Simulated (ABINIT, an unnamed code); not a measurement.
**Rb (Im-3m): electron-phonon coupling**

Aim: phonons of metallic Rb (Im-3m) and how strongly they couple to the electrons.

Program: ABINIT 10.8.3. Level of theory: DFT PBE, scalar-relativistic, plane waves, PseudoDojo norm-conserving pseudopotentials. Results are calculated unless marked as measured.

Report form: the programs' logs are mostly left out.

The database entry behind the starting cell lists a temperature near 78 K, so it need not match the best structure at ambient conditions.

## Step 1: The structure

Symmetry: Im-3m, No. 229, cubic system. The conventional cell has a = 5.661 Å, b = 5.661 Å, c = 5.661 Å, α = 90.00°, β = 90.00°, γ = 90.00°.

Coordinates:

```cif
data_structure
_symmetry_space_group_name_H-M 'Im-3m'
_symmetry_Int_Tables_number 229
_cell_length_a 5.6609
_cell_length_b 5.6609
_cell_length_c 5.6609
_cell_angle_alpha 90.000
_cell_angle_beta 90.000
_cell_angle_gamma 90.000
_cell_volume 181.41
loop_
_atom_site_label
_atom_site_type_symbol
_atom_site_symmetry_multiplicity
_atom_site_Wyckoff_symbol
_atom_site_fract_x
_atom_site_fract_y
_atom_site_fract_z
_atom_site_occupancy
Rb1 Rb 2 a 0.00000 0.00000 0.00000 1
```

## Step 2: Relaxing the cell and atoms

The harmonic expansion needs vanishing forces, and a free crystal bears no stress, so cell and atoms are brought to rest. Stress is more sensitive to the basis than forces are: the last 3 Ha under the cutoff are smoothed with ecutsm, and the cutoff is raised above that of the later runs.

The starting cell comes from a relaxation made beforehand in the unnamed code (PBE, PseudoDojo NC).

Contents of relax.abi:

```
# relaxation
ionmov 2
optcell 2
dilatmx 1.08
ntime 40
tolmxf 1.0d-05
tolvrs 1.0d-14
prtwf 0
prtden 0
chksymtnons 0

# basis, mesh and filling
ecut 26.0
ecutsm 3.0
ngkpt 8 8 8
nshiftk 1
shiftk 0.0 0.0 0.0
istwfk *1
occopt 7
tsmear 0.01
nband 10
nstep 100
diemac 1000000.0
prtebands 0
prtgsr 0

# cell and atoms
acell 3*1.0 Angstrom
rprim 
    -2.830454806 2.830454806 2.830454806
    2.830454806 -2.830454806 2.830454806
    2.830454806 2.830454806 -2.830454806
ntypat 1
znucl 37
natom 1
typat 1
xred 
    0.0 0.0 0.0
pp_dirpath "./pseudo"
pseudos "Rb.upf"
```

On the command line:

```bash
OMP_NUM_THREADS=1 mpirun -n 4 abinit relax.abi > relax.log
```

Run time: 59 s. Hardware: 4 MPI ranks of Arm Neoverse N1, shared host.

The steps of the relaxation:

| step | energy less that of the first step (eV) | largest force (eV/Å) | volume (Å³) |
| --- | --- | --- | --- |
| 1 | 0.0000 | 0.0000 | 90.70 |
| 2 | 0.0000 | 0.0000 | 90.71 |
| 3 | -0.0001 | 0.0000 | 91.46 |

| conventional cell, symmetrised | before | after | change |
| --- | --- | --- | --- |
| a (Å) | 5.661 | 5.677 | +0.3 % |
| b (Å) | 5.661 | 5.677 | +0.3 % |
| c (Å) | 5.661 | 5.677 | +0.3 % |
| volume (Å³/atom) | 90.70 | 91.46 | +0.8 % |

Final coordinates:

```cif
data_structure
_symmetry_space_group_name_H-M 'P 1'
_symmetry_Int_Tables_number 1
_cell_length_a 4.9161
_cell_length_b 4.9161
_cell_length_c 4.9161
_cell_angle_alpha 109.471
_cell_angle_beta 109.471
_cell_angle_gamma 109.471
_cell_volume 91.46
loop_
_atom_site_label
_atom_site_type_symbol
_atom_site_fract_x
_atom_site_fract_y
_atom_site_fract_z
_atom_site_occupancy
Rb1 Rb 0.00000 0.00000 0.00000 1
```

This step gave:

```yaml
volume_per_atom: 91.46 Å³
pressure: 1.98e-4 GPa
gap_on_the_k_mesh: 0 eV
```

The volume changes by +0.8 % from the cell with which this run began.

## Step 3: Self-consistent run for the response

The response is built on these wavefunctions, so the potential is converged far more tightly than an energy would need. Occupations are smeared.

Contents of gs.abi:

```
# ground state
tolvrs 1.0d-16
prtden 1
prtwf 1

# basis, mesh and filling
ecut 20.0
ngkpt 8 8 8
nshiftk 1
shiftk 0.0 0.0 0.0
istwfk *1
occopt 7
tsmear 0.01
nband 10
nstep 100
diemac 1000000.0
prtebands 0
prtgsr 0

# cell and atoms
acell 3*1.0 Angstrom
rprim 
    -2.838308012 2.838308012 2.838308012
    2.838308012 -2.838308012 2.838308012
    2.838308012 2.838308012 -2.838308012
ntypat 1
znucl 37
natom 1
typat 1
xred 
    0.0 0.0 0.0
pp_dirpath "./pseudo"
pseudos "Rb.upf"
```

On the command line:

```bash
OMP_NUM_THREADS=1 mpirun -n 4 abinit gs.abi > gs.log
```

The job ended after 17 s (4 MPI ranks; 67 s of CPU time).

This step gave:

```
pressure : -0.2274 GPa
```

The cell stands at -0.23 GPa: the relaxation ran with a smoothed and higher cutoff, and the difference is a stress of the finite basis.

## Step 4: Linear response at Γ

At q = 0 one unit cell holds all displacements. The response is solved for single atoms along the cell's directions, and symmetry skips those that follow from others. The crystal is treated as a metal, which screens a static field, so no field response is asked.

Contents of dfpt_gamma.abi:

```

# common to the responses
getwfk_filepath "gso_WFK"
kptopt 2
nqpt 1
qpt 0.0 0.0 0.0
asr 0
chneut 0

# displacements
rfphon 1
rfatpol 1 1
rfdir 1 1 1
tolvrs 1.0d-10
prtwf 0
prtpot 1

# basis, mesh and filling
ecut 20.0
ngkpt 8 8 8
nshiftk 1
shiftk 0.0 0.0 0.0
istwfk *1
occopt 7
tsmear 0.01
nband 10
nstep 100
diemac 1000000.0
prtebands 0
prtgsr 0

# cell and atoms
acell 3*1.0 Angstrom
rprim 
    -2.838308012 2.838308012 2.838308012
    2.838308012 -2.838308012 2.838308012
    2.838308012 2.838308012 -2.838308012
ntypat 1
znucl 37
natom 1
typat 1
xred 
    0.0 0.0 0.0
pp_dirpath "./pseudo"
pseudos "Rb.upf"
```

On the command line:

```bash
OMP_NUM_THREADS=1 mpirun -n 4 abinit dfpt_gamma.abi > dfpt_gamma.log
```

The job ended after 29 s (4 MPI ranks).

With one atom there are acoustic modes alone, which should vanish; they come out at 0.29 cm⁻¹ in size, the error that the sum rule removes later.

## Step 5: Phonons on a q mesh

Linear response treats each wavevector of the 4×4×4 mesh in the unit cell; the first-order potentials are kept for the electron-phonon matrix elements.

Contents of dfpt_q.abi:

```
ndtset 7

# wavevectors
qpt1 0.25 0.0 0.0
qpt2 0.5 0.0 0.0
qpt3 0.25 0.25 0.0
qpt4 0.25 0.25 0.25
qpt5 -0.25 0.25 0.25
qpt6 0.5 0.5 0.25
qpt7 0.5 0.5 0.5

# displacements
getwfk_filepath "gso_WFK"
getwfq_filepath "gso_WFK"
kptopt 3
nqpt 1
rfphon 1
rfatpol 1 1
rfdir 1 1 1
tolvrs 1.0d-10
prtwf 0
prtpot 1

# basis, mesh and filling
ecut 20.0
ngkpt 8 8 8
nshiftk 1
shiftk 0.0 0.0 0.0
istwfk *1
occopt 7
tsmear 0.01
nband 10
nstep 100
diemac 1000000.0
prtebands 0
prtgsr 0

# cell and atoms
acell 3*1.0 Angstrom
rprim 
    -2.838308012 2.838308012 2.838308012
    2.838308012 -2.838308012 2.838308012
    2.838308012 2.838308012 -2.838308012
ntypat 1
znucl 37
natom 1
typat 1
xred 
    0.0 0.0 0.0
pp_dirpath "./pseudo"
pseudos "Rb.upf"
```

On the command line:

```bash
OMP_NUM_THREADS=1 mpirun -n 4 abinit dfpt_q.abi > dfpt_q.log
```

Wall time 34 min (4 MPI ranks); 2.2 h of CPU time.

Read from the output:

```yaml
lowest_mode_on_the_q_mesh_acoustic_ones_at_the_zone_centre_apart: 6.6 cm⁻¹
```

Frequencies (cm⁻¹) before the sum rule at the irreducible wavevectors but Γ, which is solved apart; negative means imaginary. Frequencies by wavevector:

| q (fractions) | star | mode 1 | mode 2 | mode 3 |
| --- | --- | --- | --- | --- |
| 0.25 0 0 | 12 | 6.6 | 21.04 | 33.03 |
| 0.5 0 0 | 6 | 9.07 | 29.91 | 47.25 |
| 0.25 0.25 0 | 24 | 18.02 | 32.97 | 43.27 |
| 0.25 0.25 0.25 | 2 | 35.22 | 35.22 | 35.22 |
| -0.25 0.25 0.25 | 6 | 30.39 | 30.39 | 33.24 |
| 0.5 0.5 0.25 | 12 | 30.55 | 37.62 | 45.48 |
| 0.5 0.5 0.5 | 1 | 44.11 | 44.11 | 44.11 |

## Step 6: Dispersion

anaddb transforms the dynamical matrices to force constants and back along the path; points of the mesh come back as solved, but for the sum rule and, in polar crystals, the LO-TO term at Γ; the rest is interpolation.

Contents of anaddb.abi:

```
ddb_filepath "all_DDB"
output_file "anaddb.abo"
outdata_prefix "anaddb"
ifcflag 1
ngqpt 4 4 4
nqshft 1
q1shft 0.0 0.0 0.0
asr 1
chneut 0
dipdip 0
dipquad 0
quadquad 0
enunit 0
eivec 0
nph1l 62
qph1l 
    0.0 0.0 0.0 1.0
    0.05 -0.05 0.05 1.0
    0.1 -0.1 0.1 1.0
    0.15 -0.15 0.15 1.0
    0.2 -0.2 0.2 1.0
    0.25 -0.25 0.25 1.0
    0.3 -0.3 0.3 1.0
    0.35 -0.35 0.35 1.0
    0.4 -0.4 0.4 1.0
    0.45 -0.45 0.45 1.0
    0.5 -0.5 0.5 1.0
    0.45 -0.45 0.5 1.0
    0.4 -0.4 0.5 1.0
    0.35 -0.35 0.5 1.0
    0.3 -0.3 0.5 1.0
    0.25 -0.25 0.5 1.0
    0.2 -0.2 0.5 1.0
    0.15 -0.15 0.5 1.0
    0.1 -0.1 0.5 1.0
    0.05 -0.05 0.5 1.0
    0.0 0.0 0.5 1.0
    0.0 0.0 0.45 1.0
    0.0 0.0 0.4 1.0
    0.0 0.0 0.35 1.0
    0.0 0.0 0.3 1.0
    0.0 0.0 0.25 1.0
    0.0 0.0 0.2 1.0
    0.0 0.0 0.15 1.0
    0.0 0.0 0.1 1.0
    0.0 0.0 0.05 1.0
    0.0 0.0 0.0 1.0
    0.025 0.025 0.025 1.0
    0.05 0.05 0.05 1.0
    0.075 0.075 0.075 1.0
    0.1 0.1 0.1 1.0
    0.125 0.125 0.125 1.0
    0.15 0.15 0.15 1.0
    0.175 0.175 0.175 1.0
    0.2 0.2 0.2 1.0
    0.225 0.225 0.225 1.0
    0.25 0.25 0.25 1.0
    0.275 0.175 0.275 1.0
    0.3 0.1 0.3 1.0
    0.325 0.025 0.325 1.0
    0.35 -0.05 0.35 1.0
    0.375 -0.125 0.375 1.0
    0.4 -0.2 0.4 1.0
    0.425 -0.275 0.425 1.0
    0.45 -0.35 0.45 1.0
    0.475 -0.425 0.475 1.0
    0.5 -0.5 0.5 1.0
    0.25 0.25 0.25 1.0
    0.225 0.225 0.275 1.0
    0.2 0.2 0.3 1.0
    0.175 0.175 0.325 1.0
    0.15 0.15 0.35 1.0
    0.125 0.125 0.375 1.0
    0.1 0.1 0.4 1.0
    0.075 0.075 0.425 1.0
    0.05 0.05 0.45 1.0
    0.025 0.025 0.475 1.0
    0.0 0.0 0.5 1.0
```

Contents of mrgddb.in:

```
all_DDB
merged
8
dfpt_gammao_DDB
dfpt_qo_DS1_DDB
dfpt_qo_DS2_DDB
dfpt_qo_DS3_DDB
dfpt_qo_DS4_DDB
dfpt_qo_DS5_DDB
dfpt_qo_DS6_DDB
dfpt_qo_DS7_DDB
```

On the command line:

```bash
mrgddb < mrgddb.in > mrgddb.log
OMP_NUM_THREADS=1 anaddb anaddb.abi > anaddb.log
```

Elapsed: 0.56 s, on 1 thread.

This step gave:

```yaml
lowest_frequency_on_the_path: 0 cm⁻¹
```

Anaddb. Phonon branches along the path, in cm⁻¹:

| point | branch 1 | branch 2 | branch 3 |
| --- | --- | --- | --- |
| Γ | 0 | 0 | 0 |
| halfway | 30 | 30 | 33 |
| H | 44 | 44 | 44 |
| halfway | 30 | 38 | 46 |
| N | 9 | 30 | 47 |
| halfway | 7 | 21 | 33 |
| Γ | 0 | 0 | 0 |
| halfway | 19 | 19 | 38 |
| P | 35 | 35 | 35 |
| halfway | 24 | 42 | 42 |
| H | 44 | 44 | 44 |
| jump to P | 35 | 35 | 35 |
| halfway | 21 | 33 | 44 |
| N | 9 | 30 | 47 |

All branches are real along the path.

## Step 7: Sums over the zone

Sums over the zone need many more wavevectors than were solved, so the interpolation is sampled on a dense mesh.

Contents of anaddb.abi:

```
ddb_filepath "all_DDB"
output_file "anaddb.abo"
outdata_prefix "anaddb"
ifcflag 1
ngqpt 4 4 4
nqshft 1
q1shft 0.0 0.0 0.0
asr 1
chneut 0
dipdip 0
dipquad 0
quadquad 0
prtdos 2
ng2qpt 11 11 11
dosdeltae 4.5563e-06
ntemper 11
temperinc 100.0
tempermin 0.0
```

On the command line:

```bash
OMP_NUM_THREADS=1 anaddb anaddb.abi > anaddb.log
```

Run time: 0.57 s. Hardware: 1 thread.

Numbers from this step:

```
share of modes beyond 3i cm⁻¹ on the dense interpolated mesh : 0
zero-point energy per atom                                   : 5.68 meV
heat capacity at 300 K                                       : 24.89 J/(mol atoms K)
vibrational entropy at 300 K                                 : 74.94 J/(mol atoms K)
```

Tetrahedra. Phonon density of states against wavenumber; read off at these points:

wavenumber (cm⁻¹), phonon density of states (1/cm⁻¹/cell) and a bar:
```
    -30.0      0.000 
    -27.0      0.000 
    -24.0      0.000 
    -21.0      0.000 
    -18.0      0.000 
    -16.0      0.000 
    -13.0      0.000 
    -10.0      0.000 
     -7.0      0.000 
     -4.0      0.000 
     -1.0      0.000 
      2.0      0.001 
      5.0      0.003 
      8.0      0.012 #
     10.0      0.029 ###
     13.0      0.055 ######
     16.0      0.064 #######
     19.0      0.080 #########
     20.0      0.083 #########
     22.0      0.061 #######
     25.0      0.060 #######
     28.0      0.069 ########
     31.0      0.093 ##########
     33.0      0.097 ###########
     34.0      0.089 ##########
     37.0      0.077 #########
     39.0      0.069 ########
     42.0      0.106 ############
     44.0      0.264 ##############################
     45.0      0.113 #############
     48.0      0.000 
     51.0      0.000 
     54.0      0.000 
     57.0      0.000 
     60.0      0.000 
     63.0      0.000 
     65.0      0.000 
     68.0      0.000 
     71.0      0.000 
     74.0      0.000 
     77.0      0.000
```

Harmonic thermodynamic functions per atom, summed over the density of states scaled to three modes an atom; melting is ignored. Thermodynamic functions:

| T (K) | F_vib (meV/atom) | S (J/mol-atom/K) | C_V (J/mol-atom/K) |
| --- | --- | --- | --- |
| 0 | 5.68 | 0 | 0 |
| 50 | -2.27 | 31.11 | 23.24 |
| 100 | -23.16 | 47.74 | 24.5 |
| 200 | -82.51 | 64.86 | 24.83 |
| 300 | -155.3 | 74.94 | 24.89 |
| 400 | -236.9 | 82.11 | 24.91 |
| 500 | -325 | 87.67 | 24.93 |
| 600 | -418.2 | 92.21 | 24.93 |
| 700 | -515.9 | 96.06 | 24.93 |
| 800 | -617.2 | 99.39 | 24.94 |
| 900 | -721.7 | 102.3 | 24.94 |
| 1000 | -829.2 | 105 | 24.94 |

At 300 K the heat capacity has reached 100 % of the Dulong-Petit value.

## Step 8: Levels on a dense mesh

The coupling is a sum over pairs of states at the Fermi level and needs a much denser mesh than the density does.

Contents of nscf.abi:

```
# bands on a dense mesh
iscf -2
getden_filepath "gso_DEN"
tolwfr 1.0d-16
nbdbuf 2
prtwf 1

# basis, mesh and filling
ecut 20.0
ngkpt 16 16 16
nshiftk 1
shiftk 0.0 0.0 0.0
istwfk *1
occopt 7
tsmear 0.01
nband 10
nstep 100
diemac 1000000.0
prtebands 0
prtgsr 0

# cell and atoms
acell 3*1.0 Angstrom
rprim 
    -2.838308012 2.838308012 2.838308012
    2.838308012 -2.838308012 2.838308012
    2.838308012 2.838308012 -2.838308012
ntypat 1
znucl 37
natom 1
typat 1
xred 
    0.0 0.0 0.0
pp_dirpath "./pseudo"
pseudos "Rb.upf"
```

On the command line:

```bash
OMP_NUM_THREADS=1 mpirun -n 4 abinit nscf.abi > nscf.log
```

The job ended after 40 s (4 MPI ranks).

## Step 9: Coupling on the Fermi surface

The double-delta sum over the Fermi surface is done by tetrahedra, which need no width.

Contents of eph.abi:

```
# electron-phonon driver
optdriver 7
eph_task 1
getwfk_filepath "nscfo_WFK"
getddb_filepath "all_DDB"
getdvdb_filepath "all_DVDB"
ddb_ngqpt 4 4 4
eph_intmeth 2
eph_fsewin 0.15
symdynmat 0
dipdip 0
dipquad 0
quadquad 0
ph_ngqpt 12 12 12
ph_nqshift 1
ph_qshift 0.0 0.0 0.0
ph_intmeth 1
ph_smear 3.0 meV
ph_ndivsm 8
ph_nqpath 6
ph_qpath 
    0.0 0.0 0.0
    0.5 -0.5 0.5
    0.0 0.0 0.5
    0.0 0.0 0.0
    0.25 0.25 0.25
    0.5 -0.5 0.5
prtphdos 0

# basis, mesh and filling
ecut 20.0
ngkpt 16 16 16
nshiftk 1
shiftk 0.0 0.0 0.0
istwfk *1
occopt 7
tsmear 0.01
nband 10
nstep 100
diemac 1000000.0
prtebands 0
prtgsr 0

# cell and atoms
acell 3*1.0 Angstrom
rprim 
    -2.838308012 2.838308012 2.838308012
    2.838308012 -2.838308012 2.838308012
    2.838308012 2.838308012 -2.838308012
ntypat 1
znucl 37
natom 1
typat 1
xred 
    0.0 0.0 0.0
pp_dirpath "./pseudo"
pseudos "Rb.upf"
```

On the command line:

```bash
mrgdv merge all_DVDB dfpt_gammao_POT1 dfpt_qo_DS1_POT1 dfpt_qo_DS1_POT2 dfpt_qo_DS2_POT1 dfpt_qo_DS2_POT2 dfpt_qo_DS3_POT1 dfpt_qo_DS3_POT3 dfpt_qo_DS4_POT1 dfpt_qo_DS5_POT1 dfpt_qo_DS6_POT1 dfpt_qo_DS6_POT3 dfpt_qo_DS7_POT1
OMP_NUM_THREADS=1 mpirun -n 4 abinit eph.abi > eph.log
```

Elapsed: 1.9 min, on 4 MPI ranks; 7.5 min of CPU time.

Read from the output:

```yaml
electron_phonon_coupling_constant: 0.2106
density_of_states_at_the_fermi_level: 0.9172 states/eV/cell
logarithmic_mean_frequency_weighted_by_the_coupling: 30.4 K
```

Couplings of single modes at the solved wavevectors; frequencies and widths converted from Hartree. Mode couplings:

| q (fractions) | mode | frequency (cm⁻¹) | lambda | linewidth (GHz) |
| --- | --- | --- | --- | --- |
| 0.25 0 0 | 1 | 6.6 | 9.00e-4 | 0 |
| 0.25 0 0 | 2 | 21 | 0 | 0 |
| 0.25 0 0 | 3 | 33 | 0.1281 | 1.5 |
| 0.5 0 0 | 1 | 9.1 | 0.7385 | 0.65 |
| 0.5 0 0 | 2 | 29.9 | 0.0896 | 0.86 |
| 0.5 0 0 | 3 | 47.2 | 0.0801 | 1.92 |
| 0.25 0.25 0 | 1 | 18 | 0.0715 | 0.25 |
| 0.25 0.25 0 | 2 | 33 | 0.0304 | 0.35 |
| 0.25 0.25 0 | 3 | 43.3 | 0.0687 | 1.38 |
| 0.25 0.25 0.25 | 1 | 35.2 | 0.0492 | 0.65 |
| 0.25 0.25 0.25 | 2 | 35.2 | 0.0492 | 0.65 |
| 0.25 0.25 0.25 | 3 | 35.2 | 0.0495 | 0.66 |
| -0.25 0.25 0.25 | 1 | 30.4 | 0.0257 | 0.25 |
| -0.25 0.25 0.25 | 2 | 30.4 | 0.0257 | 0.25 |
| -0.25 0.25 0.25 | 3 | 33.2 | 0.1114 | 1.32 |
| 0.5 0.5 0.25 | 1 | 30.5 | 0.0256 | 0.26 |
| 0.5 0.5 0.25 | 2 | 37.6 | 0.0186 | 0.28 |
| 0.5 0.5 0.25 | 3 | 45.5 | 0.0449 | 0.99 |
| 0.5 0.5 0.5 | 1 | 44.1 | 0.0137 | 0.29 |
| 0.5 0.5 0.5 | 2 | 44.1 | 0.0137 | 0.29 |
| 0.5 0.5 0.5 | 3 | 44.1 | 0.0174 | 0.36 |

ω_log is not in the output file: it is worked out here from the mode couplings with the weights of the stars. The run also writes an interpolated α²F; it is smeared by 3 meV, which distorts soft spectra, and is not used here.

λ sums to 0.21 on the q mesh, where the acoustic modes at Γ count as zero; the strongest single coupling, 0.74, is that of mode 1 at q = (0.5 0 0) (the Gaussian sums give totals of 0.20 and 0.20), a spike that the Gaussian sums don't show.

## Step 10: Electron-phonon sums

The same sum with Gaussians of 0.14 eV shows how far λ hangs on the way of summing.

Edit eph.abi of step 9 so:

```diff
@@ -7,3 +7,4 @@
 ddb_ngqpt 4 4 4
-eph_intmeth 2
+eph_intmeth 1
+eph_fsmear 0.005
 eph_fsewin 0.15
```

On the command line:

```bash
OMP_NUM_THREADS=1 mpirun -n 4 abinit eph.abi > eph.log
```

Elapsed: 4.1 min, on 4 MPI ranks; 16 min of CPU time.

Numbers from this step:

| Quantity | Value |
| --- | --- |
| electron-phonon coupling constant | 0.2048 |
| logarithmic mean frequency weighted by the coupling | 30.8 K |

Couplings of single modes at the solved wavevectors; frequencies and widths converted from Hartree. Mode couplings:

| q (fractions) | mode | frequency (cm⁻¹) | lambda | linewidth (GHz) |
| --- | --- | --- | --- | --- |
| 0.25 0 0 | 1 | 6.6 | 0.164 | 0.08 |
| 0.25 0 0 | 2 | 21 | 0.0254 | 0.12 |
| 0.25 0 0 | 3 | 33 | 0.1398 | 1.63 |
| 0.5 0 0 | 1 | 9.1 | 0.2749 | 0.24 |
| 0.5 0 0 | 2 | 29.9 | 0.0308 | 0.3 |
| 0.5 0 0 | 3 | 47.2 | 0.0907 | 2.17 |
| 0.25 0.25 0 | 1 | 18 | 0.0721 | 0.25 |
| 0.25 0.25 0 | 2 | 33 | 0.0339 | 0.39 |
| 0.25 0.25 0 | 3 | 43.3 | 0.0666 | 1.34 |
| 0.25 0.25 0.25 | 1 | 35.2 | 0.0571 | 0.76 |
| 0.25 0.25 0.25 | 2 | 35.2 | 0.0571 | 0.76 |
| 0.25 0.25 0.25 | 3 | 35.2 | 0.0571 | 0.76 |
| -0.25 0.25 0.25 | 1 | 30.4 | 0.0277 | 0.27 |
| -0.25 0.25 0.25 | 2 | 30.4 | 0.0277 | 0.27 |
| -0.25 0.25 0.25 | 3 | 33.2 | 0.1195 | 1.41 |
| 0.5 0.5 0.25 | 1 | 30.5 | 0.0307 | 0.31 |
| 0.5 0.5 0.25 | 2 | 37.6 | 0.0182 | 0.28 |
| 0.5 0.5 0.25 | 3 | 45.5 | 0.049 | 1.09 |
| 0.5 0.5 0.5 | 1 | 44.1 | 0.0221 | 0.46 |
| 0.5 0.5 0.5 | 2 | 44.1 | 0.0221 | 0.46 |
| 0.5 0.5 0.5 | 3 | 44.1 | 0.0221 | 0.46 |

ω_log is not in the output file: it is worked out here from the mode couplings with the weights of the stars. The run also writes an interpolated α²F; it is smeared by 3 meV, which distorts soft spectra, and is not used here.

λ sums to 0.20 on the q mesh, where the acoustic modes at Γ count as zero, against 0.21 by tetrahedra; the strongest single coupling, 0.27, is that of mode 1 at q = (0.5 0 0).

## Step 11: Electron-phonon sums

The same sum with Gaussians of 0.27 eV shows how far λ hangs on the way of summing.

Edit eph.abi of step 10 so:

```diff
@@ -8,3 +8,3 @@
 eph_intmeth 1
-eph_fsmear 0.005
+eph_fsmear 0.01
 eph_fsewin 0.15
```

It took 4.1 min on 4 MPI ranks.

This step gave:

```yaml
electron_phonon_coupling_constant: 0.1961
logarithmic_mean_frequency_weighted_by_the_coupling: 29.9 K
```

(Continued in part 2 of 2.)

[Host names and launcher messages were left out of these logs when they were recorded.]

[Logs are printed without paths, hosts, clocks, repeated set-up lines and the standing remarks that a program may print on its own settings, such as how far it seeks lower states.]

[Hosts, paths, dates, database ids (printed as entryN), source tags and the programs' standing remarks are cut or masked in the printed files.]
